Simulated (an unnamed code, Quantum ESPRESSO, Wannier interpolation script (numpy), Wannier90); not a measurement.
# HfRu: intrinsic spin Hall effect, part 2 of 2

Aim: the intrinsic spin Hall conductivity of HfRu and its change with filling.

unnamed code; PBE, plane waves, spinors with spin–orbit coupling; Wannier interpolation.

So far. Step 2 (SCF on spinors): The run, held to time reversal, converged; its Fermi energy lies at 19.38 eV on this program's zero. Step 3 (Wannier functions): The run wrote the overlaps, projections and energies for the next step.

## 4. Interpolation on dense meshes

Level of this step: Wannier interpolation of PBE plane-wave DFT on spinors with spin-orbit coupling, norm-conserving fully relativistic potentials; rigid bands, intrinsic parts (Wannier interpolation script (numpy)).

Now the model is summed over the zone. Several meshes show the convergence; the finer ones use the symmetry of the state to skip equivalent points.

A script picks the subspace from the projections, lowers the spread by a short descent, and takes spin and orbital operators from the orthonormalised projections. Pairs of states closer than 0.02 eV are damped in the spin and orbital sums (the key broadening serves the optics alone). Meshes are rounded to multiples of the Wannier mesh, and the results are averaged over the point group, which imposes its zeros and equalities. The tops of the windows are set anew from the energies on the Wannier mesh. The key l_leaves_out drops the listed p shells from the orbital operator. 

The input, berry.in:

```
seed = w
model = projections
fermi_energy = 19.38048
temperature = 300
threads = 2
electrons = 12
meshes = 24 24 24  52 52 52  76 76 76
reduce_mesh = true
outer_window = 11.35 55.66
frozen_window = 11.35 22.38
subspace_iterations = 15
spread_steps = 150
start = atomic
l_leaves_out = 2 5  # p shells of the metals
broadening = 0.05
bands_file = bands.tsv
path = 0 0 0  0 0.5 0  0.5 0.5 0  0 0 0  0.5 0.5 0.5  0 0.5 0
check_window = 1.5
```

Launch:

```
$ python berry.py berry.in
```

What it wrote:

```text
Wannier interpolation of Berry-phase quantities

 bands 88, functions 36, k-points 64 (4 4 4), neighbours 6
 states in the outer window: 60 to 70; frozen: 16 to 20
 subspace: Omega_I = 34.6891 A^2 after 15 iterations; least singular value of the projections 2.94e-02; spread descent 45 steps; share on the trial orbitals 0.9863
 total spread 55.9769 A^2
   n      centre (A)                     spread (A^2)
   1    0.0000   -0.0002    0.0000     1.7868
   2   -0.0001    0.0002    0.0000     1.7868
   3    0.0000    0.0000   -0.0001     2.4470
   4    0.0000    0.0000   -0.0001     2.4470
   5   -0.0001    0.0000    0.0000     2.4481
   6    0.0002    0.0000    0.0000     2.4481
[...]
sums are averaged over 96 operations of the point group (48 with time reversal)
 Fermi level of the model for 12 electrons at 300 K: 19.3703 eV (-10 meV from the typed one)

 bands on the path within 1.5 eV of the Fermi level: miss against the run's own, r.m.s. 34.2 meV, largest 164 meV (634 levels)
 model ready after 9 s

 anomalous Hall conductivity at the Fermi level (S/cm)
   mesh            T = 0: yz          zx          xy    |  T: yz          zx          xy       seconds   points summed
   24   24   24          0.0         0.0         0.0  |         0.0         0.0         0.0      16.3     13824
   52   52   52          0.0         0.0         0.0  |         0.0         0.0         0.0       6.5      5376
   76   76   76          0.0         0.0         0.0  |         0.0         0.0         0.0      16.8     14080
 mesh 24 24 24: spin Hall z:xy x:yz y:zx     148.2     148.2     148.2; orbital    2861.6    2861.6    2861.6; Nernst   0.000   0.000   0.000
 mesh 52 52 52: spin Hall z:xy x:yz y:zx     143.5     143.5     143.5; orbital    2897.1    2897.1    2897.1; Nernst   0.000   0.000   0.000
 mesh 76 76 76: spin Hall z:xy x:yz y:zx     149.6     149.6     149.6; orbital    2864.3    2864.3    2864.3; Nernst   0.000   0.000   0.000
 largest part removed by the averaging on the shifted mesh 24 24 24 (noise of model and mesh): ahc 0, shc 5, ohc 55

 at the Fermi level, T = 300 K: states below 12.000, density of states 0.356 /eV a cell
[...]
plasma energies xx yy zz (eV):    4.146    4.146    4.146
[...]
spin Hall conductivity ((hbar/e) S/cm); rows current, columns field
   x         0.0        0.0        0.0
             0.0        0.0      149.6
             0.0     -149.6        0.0
   y         0.0        0.0     -149.6
             0.0        0.0        0.0
           149.6        0.0        0.0
   z         0.0      149.6        0.0
          -149.6        0.0        0.0
             0.0        0.0        0.0
 orbital (atom-centred) Hall conductivity ((hbar/e) S/cm); rows current, columns field
   x         0.0        0.0        0.0
             0.0        0.0     2864.3
             0.0    -2864.3        0.0
   y         0.0        0.0    -2864.3
             0.0        0.0        0.0
          2864.3        0.0        0.0
   z         0.0     2864.3        0.0
         -2864.3        0.0        0.0
             0.0        0.0        0.0
[...]
done after 49 s
```

Elapsed: 49 s, on 2 threads of Arm Neoverse V2, shared host; peak memory 0.32 GiB.

The model follows the run's bands within 1.5 eV of the Fermi energy to 34 meV r.m.s. and 164 meV at worst, inside the 50 and 400 meV that were set as limits.

Wannier model against the run's bands. The electronic bands at the labelled points (eV, zero at the Fermi level of the self-consistent run; # counts the bands kept):

| point | #9 | #10 | #11 | #12 | #13 | #14 | #15 | #16 |
| --- | --- | --- | --- | --- | --- | --- | --- | --- |
| Γ | -1.73 | -1.73 | -1.50 | -1.50 | 2.10 | 2.10 | 2.10 | 2.10 |
| 0.47 of the way | -1.69 | -1.69 | -1.33 | -1.33 | 0.92 | 0.92 | 2.29 | 2.29 |
| X | -1.68 | -1.68 | -0.92 | -0.92 | -0.91 | -0.91 | 1.17 | 1.17 |
| 0.47 of the way | -2.25 | -2.25 | -1.27 | -1.27 | 0.57 | 0.57 | 1.04 | 1.04 |
| M | 0.02 | 0.02 | 0.74 | 0.74 | 0.84 | 0.84 | 1.47 | 1.47 |
| 0.47 of the way | -2.03 | -2.03 | -1.59 | -1.59 | 1.09 | 1.09 | 1.57 | 1.57 |
| Γ | -1.73 | -1.73 | -1.50 | -1.50 | 2.10 | 2.10 | 2.10 | 2.10 |
| 0.53 of the way | -2.80 | -2.80 | -2.74 | -2.74 | 1.90 | 1.90 | 1.93 | 1.93 |
| R | -1.80 | -1.80 | -1.80 | -1.80 | 0.10 | 0.10 | 0.10 | 0.10 |
| 0.47 of the way | -2.33 | -2.33 | -1.19 | -1.19 | 0.57 | 0.57 | 1.40 | 1.40 |
| X | -1.68 | -1.68 | -0.92 | -0.92 | -0.91 | -0.91 | 1.17 | 1.17 |

The same for DFT:

| point | #9 | #10 | #11 | #12 | #13 | #14 | #15 | #16 |
| --- | --- | --- | --- | --- | --- | --- | --- | --- |
| Γ | -1.73 | -1.73 | -1.50 | -1.50 | 2.10 | 2.10 | 2.10 | 2.10 |
| X | -1.68 | -1.68 | -0.92 | -0.92 | -0.91 | -0.91 | 1.17 | 1.17 |
| M | 0.01 | 0.01 | 0.73 | 0.73 | 0.84 | 0.84 | 1.47 | 1.47 |
| Γ | -1.73 | -1.73 | -1.50 | -1.50 | 2.10 | 2.10 | 2.10 | 2.10 |
| R | -1.80 | -1.80 | -1.80 | -1.80 | 0.10 | 0.10 | 0.10 | 0.10 |
| X | -1.68 | -1.68 | -0.92 | -0.92 | -0.91 | -0.91 | 1.17 | 1.17 |

On the meshes from coarse to fine the spin Hall component z:xy at 300 K reads 148, 144 and 150 (hbar/e) S/cm. The last step changes it by about 4 %.

T = 300 K, mesh [76, 76, 76]. Table of spin Hall conductivity, z:xy = x:yz = y:zx by shift of the Fermi energy, zero at the neutral filling:

| shift of the Fermi energy (eV) | spin Hall conductivity, z:xy = x:yz = y:zx ((hbar/e) S/cm) |
| --- | --- |
| -1.50 | -18.3 |
| -1.40 | -5.6 |
| -1.30 | 25.7 |
| -1.20 | 52.9 |
| -1.10 | 64.7 |
| -1.00 | 76.2 |
| -0.90 | 90.7 |
| -0.80 | 98.1 |
| -0.65 | 106 |
| -0.55 | 112 |
| -0.45 | 117 |
| -0.35 | 123 |
| -0.25 | 129 |
| -0.15 | 137 |
| -0.05 | 146 |
| 0.00 | 150 |
| 0.05 | 160 |
| 0.15 | 211 |
| 0.25 | 271 |
| 0.35 | 364 |
| 0.45 | 527 |
| 0.55 | 606 |
| 0.65 | 541 |
| 0.80 | 512 |
| 0.90 | 447 |
| 1.00 | 500 |
| 1.10 | 618 |
| 1.20 | 642 |
| 1.30 | 543 |
| 1.40 | 424 |
| 1.50 | 303 |

The orbital current is built from atom-centred L of d and f shells and p of p-block atoms; its size, and at times its sign, hang on that choice and on the model.

T = 300 K, mesh [76, 76, 76]. Table of orbital Hall conductivity, z:xy = x:yz = y:zx by shift of the Fermi energy, zero at the neutral filling:

shift of the Fermi energy (eV), orbital Hall conductivity, z:xy = x:yz = y:zx ((hbar/e) S/cm) and a bar from the least value:
```
    -1.50       2459 #################
    -1.35       2367 ###############
    -1.20       2234 ##########
    -1.05       2238 ###########
    -0.95       2273 ############
    -0.80       2354 ##############
    -0.65       2455 #################
    -0.50       2558 #####################
    -0.35       2661 ########################
    -0.20       2760 ###########################
    -0.05       2845 #############################
     0.00       2864 ##############################
     0.05       2861 ##############################
     0.20       2825 #############################
     0.35       2760 ###########################
     0.50       2534 ####################
     0.65       2178 #########
     0.80       1986 ###
     0.95       1896 
     1.05       2005 ###
     1.20       2377 ###############
     1.35       2438 #################
     1.50       2395 ###############
```

Lorentzian half width 0.05 eV; sound only where both levels lie in the frozen window. Interband conductivity, Re xx = Re yy = Re zz against photon energy:

photon energy (eV), interband conductivity, Re xx = Re yy = Re zz (S/cm) and a bar:
```
   0.0000        456 
   0.2500       1039 ##
   0.5000       2554 ######
   0.7500       3914 ##########
   1.0000       3933 ##########
   1.2500       4447 ###########
   1.5000       5564 ##############
   1.7500       6144 ################
   2.0000       6030 ###############
   2.2500       6234 ################
   2.5000       6715 #################
   2.7500       7513 ####################
   3.0000       7537 ####################
   3.2500       8597 #######################
   3.5000       9817 ##########################
   3.7500      10949 #############################
   4.0000      11258 ##############################
   4.2500       9644 ##########################
   4.5000       8481 ######################
   4.7500       9444 #########################
   5.0000       8515 ######################
   5.2500       8467 ######################
   5.5000       7040 ##################
   5.7500       6591 #################
   6.0000       7737 ####################
```

## 5. A variant

One choice of the model is changed to see whether the results hang on it: a narrow outer window.

Edit berry.in of step 4 so:

```diff
@@ -6,5 +6,4 @@
 electrons = 12
-meshes = 24 24 24  52 52 52  76 76 76
+meshes = 24 24 24  52 52 52
 reduce_mesh = true
-outer_window = 11.35 55.66
 frozen_window = 11.35 22.38
@@ -15,2 +14,3 @@
 broadening = 0.05
+outer_window = 11.35 38.99
 bands_file = bands.tsv
```

Launch:

```
$ python berry.py berry.in
```

What it wrote:

```text
Wannier interpolation of Berry-phase quantities

 bands 88, functions 36, k-points 64 (4 4 4), neighbours 6
 states in the outer window: 36 to 38; frozen: 16 to 20
 subspace: Omega_I = 46.9546 A^2 after 4 iterations; least singular value of the projections 7.55e-13; spread descent 150 steps; share on the trial orbitals 0.9948
 total spread 82.0936 A^2
   n      centre (A)                     spread (A^2)
   1   -0.6325    0.6953    0.1209     2.9617
   2    0.8882   -0.3213   -0.0025     2.8306
   3   -0.0136    0.0609   -0.4031     4.4965
   4   -0.0072    0.0157    0.0199     4.6700
   5    0.9969    0.1075    0.0807     3.0293
   6   -1.0123   -0.0873   -0.0484     2.9189
[...]
sums are averaged over 96 operations of the point group (48 with time reversal)
 Fermi level of the model for 12 electrons at 300 K: 19.4197 eV (+39 meV from the typed one)

 bands on the path within 1.5 eV of the Fermi level: miss against the run's own, r.m.s. 66.5 meV, largest 593 meV (615 levels)
 model ready after 13 s

 anomalous Hall conductivity at the Fermi level (S/cm)
   mesh            T = 0: yz          zx          xy    |  T: yz          zx          xy       seconds   points summed
   24   24   24          0.0         0.0         0.0  |         0.0         0.0         0.0      17.3     13824
   52   52   52          0.0         0.0         0.0  |         0.0         0.0         0.0       6.8      5376
 mesh 24 24 24: spin Hall z:xy x:yz y:zx     223.2     223.2     223.2; orbital    2882.4    2882.4    2882.4; Nernst   0.000   0.000   0.000
 mesh 52 52 52: spin Hall z:xy x:yz y:zx     208.7     208.7     208.7; orbital    3007.9    3007.9    3007.9; Nernst   0.000   0.000   0.000
 largest part removed by the averaging on the shifted mesh 24 24 24 (noise of model and mesh): ahc 49, shc 325, ohc 110

 at the Fermi level, T = 300 K: states below 12.003, density of states 0.369 /eV a cell
[...]
plasma energies xx yy zz (eV):    4.034    4.034    4.034
[...]
spin Hall conductivity ((hbar/e) S/cm); rows current, columns field
   x         0.0        0.0        0.0
             0.0        0.0      208.7
             0.0     -208.7        0.0
   y         0.0        0.0     -208.7
             0.0        0.0        0.0
           208.7        0.0        0.0
   z         0.0      208.7        0.0
          -208.7        0.0        0.0
             0.0        0.0        0.0
 orbital (atom-centred) Hall conductivity ((hbar/e) S/cm); rows current, columns field
   x         0.0        0.0        0.0
             0.0        0.0     3007.9
             0.0    -3007.9        0.0
   y         0.0        0.0    -3007.9
             0.0        0.0        0.0
          3007.9        0.0        0.0
   z         0.0     3007.9        0.0
         -3007.9        0.0        0.0
             0.0        0.0        0.0
[...]
done after 37 s
```

The job ended after 37 s (2 threads; peak memory 0.38 GiB).

Read from the output:

| Quantity | Value |
| --- | --- |
| gauge-invariant spread | 46.95 Å² |
| miss along the path near the Fermi energy, r.m.s. | 0.06649 eV |
| miss along the path near the Fermi energy, largest | 0.5933 eV |
| total spread | 82.09 Å² |

The miss along the path goes from 34 to 66 meV r.m.s. That is beyond the limits, so its sums don't count.

## 6. A variant

One choice of the model is changed to see whether the results hang on it: a long subspace iteration.

Edit berry.in of step 5 so:

```diff
@@ -8,4 +8,4 @@
 reduce_mesh = true
+outer_window = 11.35 55.66
 frozen_window = 11.35 22.38
-subspace_iterations = 15
 spread_steps = 150
@@ -14,3 +14,3 @@
 broadening = 0.05
-outer_window = 11.35 38.99
+subspace_iterations = 120
 bands_file = bands.tsv
```

Launch:

```
$ python berry.py berry.in
```

What it wrote:

```text
Wannier interpolation of Berry-phase quantities

 bands 88, functions 36, k-points 64 (4 4 4), neighbours 6
 states in the outer window: 60 to 70; frozen: 16 to 20
 subspace: Omega_I = 34.6819 A^2 after 64 iterations; least singular value of the projections 2.92e-02; spread descent 122 steps; share on the trial orbitals 0.9857
 total spread 42.1296 A^2
   n      centre (A)                     spread (A^2)
   1    0.0007   -0.9185    0.0000     1.3511
   2   -0.9186   -0.0001    0.0000     1.3507
   3    0.0000   -0.0001    0.9187     1.3508
   4    0.0000    0.0000   -0.9187     1.3507
   5   -0.9190    0.0001    0.0000     1.3508
   6    0.9187    0.0000    0.0000     1.3510
[...]
sums are averaged over 96 operations of the point group (48 with time reversal)
 Fermi level of the model for 12 electrons at 300 K: 19.3999 eV (+19 meV from the typed one)

 bands on the path within 1.5 eV of the Fermi level: miss against the run's own, r.m.s. 45.5 meV, largest 349 meV (620 levels)
 model ready after 16 s

 anomalous Hall conductivity at the Fermi level (S/cm)
   mesh            T = 0: yz          zx          xy    |  T: yz          zx          xy       seconds   points summed
   24   24   24          0.0         0.0         0.0  |         0.0         0.0         0.0      18.2     13824
   52   52   52          0.0         0.0         0.0  |         0.0         0.0         0.0       7.3      5376
 mesh 24 24 24: spin Hall z:xy x:yz y:zx     174.2     174.2     174.2; orbital    2706.2    2706.2    2706.2; Nernst   0.000   0.000   0.000
 mesh 52 52 52: spin Hall z:xy x:yz y:zx     168.1     168.1     168.1; orbital    2752.8    2752.8    2752.8; Nernst   0.000   0.000   0.000
 largest part removed by the averaging on the shifted mesh 24 24 24 (noise of model and mesh): ahc 0, shc 3, ohc 31

 at the Fermi level, T = 300 K: states below 11.999, density of states 0.397 /eV a cell
[...]
plasma energies xx yy zz (eV):    4.011    4.011    4.011
[...]
spin Hall conductivity ((hbar/e) S/cm); rows current, columns field
   x         0.0        0.0        0.0
             0.0        0.0      168.1
             0.0     -168.1        0.0
   y         0.0        0.0     -168.1
             0.0        0.0        0.0
           168.1        0.0        0.0
   z         0.0      168.1        0.0
          -168.1        0.0        0.0
             0.0        0.0        0.0
 orbital (atom-centred) Hall conductivity ((hbar/e) S/cm); rows current, columns field
   x         0.0        0.0        0.0
             0.0        0.0     2752.8
             0.0    -2752.8        0.0
   y         0.0        0.0    -2752.8
             0.0        0.0        0.0
          2752.8        0.0        0.0
   z         0.0     2752.8        0.0
         -2752.8        0.0        0.0
             0.0        0.0        0.0
[...]
done after 42 s
```

Run time: 42 s. Hardware: 2 threads; peak memory 0.46 GiB.

Numbers from this step:

```yaml
gauge_invariant_spread: 34.68 Å²
miss_along_the_path_near_the_fermi_energy_r_m_s: 0.04555 eV
miss_along_the_path_near_the_fermi_energy_largest: 0.3495 eV
total_spread: 42.13 Å²
```

On the same mesh the spin Hall value goes from 144 to 168 (hbar/e) S/cm, a change of 17 %, so this choice matters.

## 7. By hand

The volume an atom is 16.90 Å³, and its cube root, d = 2.57 Å, serves as a length scale. One conductance quantum over that length gives (e²/h)/d = 3.874×10⁻⁵ S / 2.57×10⁻⁸ cm = 1507 S/cm. The computed 150 (ħ/e) × S/cm is 0.10 of that. For a sample with a resistivity of 50 μΩ cm (σ = 2×10⁴ S/cm, a value assumed for the example) the spin Hall angle, θ = (2e/ħ) σ_s/σ, would be 2 × 150/20000 = 1.5 %; authors who leave out the factor 2 quote half of that.

## 8. What came out

```yaml
spin_hall_conductivity_z_xy_spin_current_field_at_300_k: 150 (hbar/e) S/cm
orbital_hall_conductivity_z_xy_at_300_k_atom_centred_l_of_d_and_f_shells_and_p_of_p_block_atoms: 2864 (hbar/e) S/cm
wannier_functions: 36, miss along the path 34 meV r.m.s. near the Fermi energy
```

In words: The spin Hall conductivity z:xy is 150 (hbar/e) S/cm. Within ±1.0 eV this spin Hall component is largest in size, about 607, with the Fermi energy shifted by 0.50 eV; away from zero shift the mesh wasn't checked. Along the transition series the intrinsic spin Hall conductivity tends to be negative up to about seven s and d electrons an atom and positive beyond, following the sign of L·S. This crystal has 6, and its sign goes against the trend. A chain in a second program was run too; it failed a check of its levels or files and is left out. Only the intrinsic part is computed; wherever there are carriers, scattering adds side-jump and skew parts of either sign.

[Logs and program files are shortened in this print: banners, set-up blocks, solver, clock and traceback lines can be left out without a mark of their own.]

[Logs are printed without paths, hosts, clocks, repeated set-up lines and the standing remarks that a program may print on its own settings, such as how far it seeks lower states.]

[Hosts, paths, dates, database ids (printed as entryN), source tags and the programs' standing remarks are cut or masked in the printed files.]

[Where a cell is said to come from a database of computed structures, the database is the Materials Project.]

[Lattice constants of own cells that a recipe calls measured were typed without a cited source.]

[This study's Quantum ESPRESSO runs used version 7.5.]
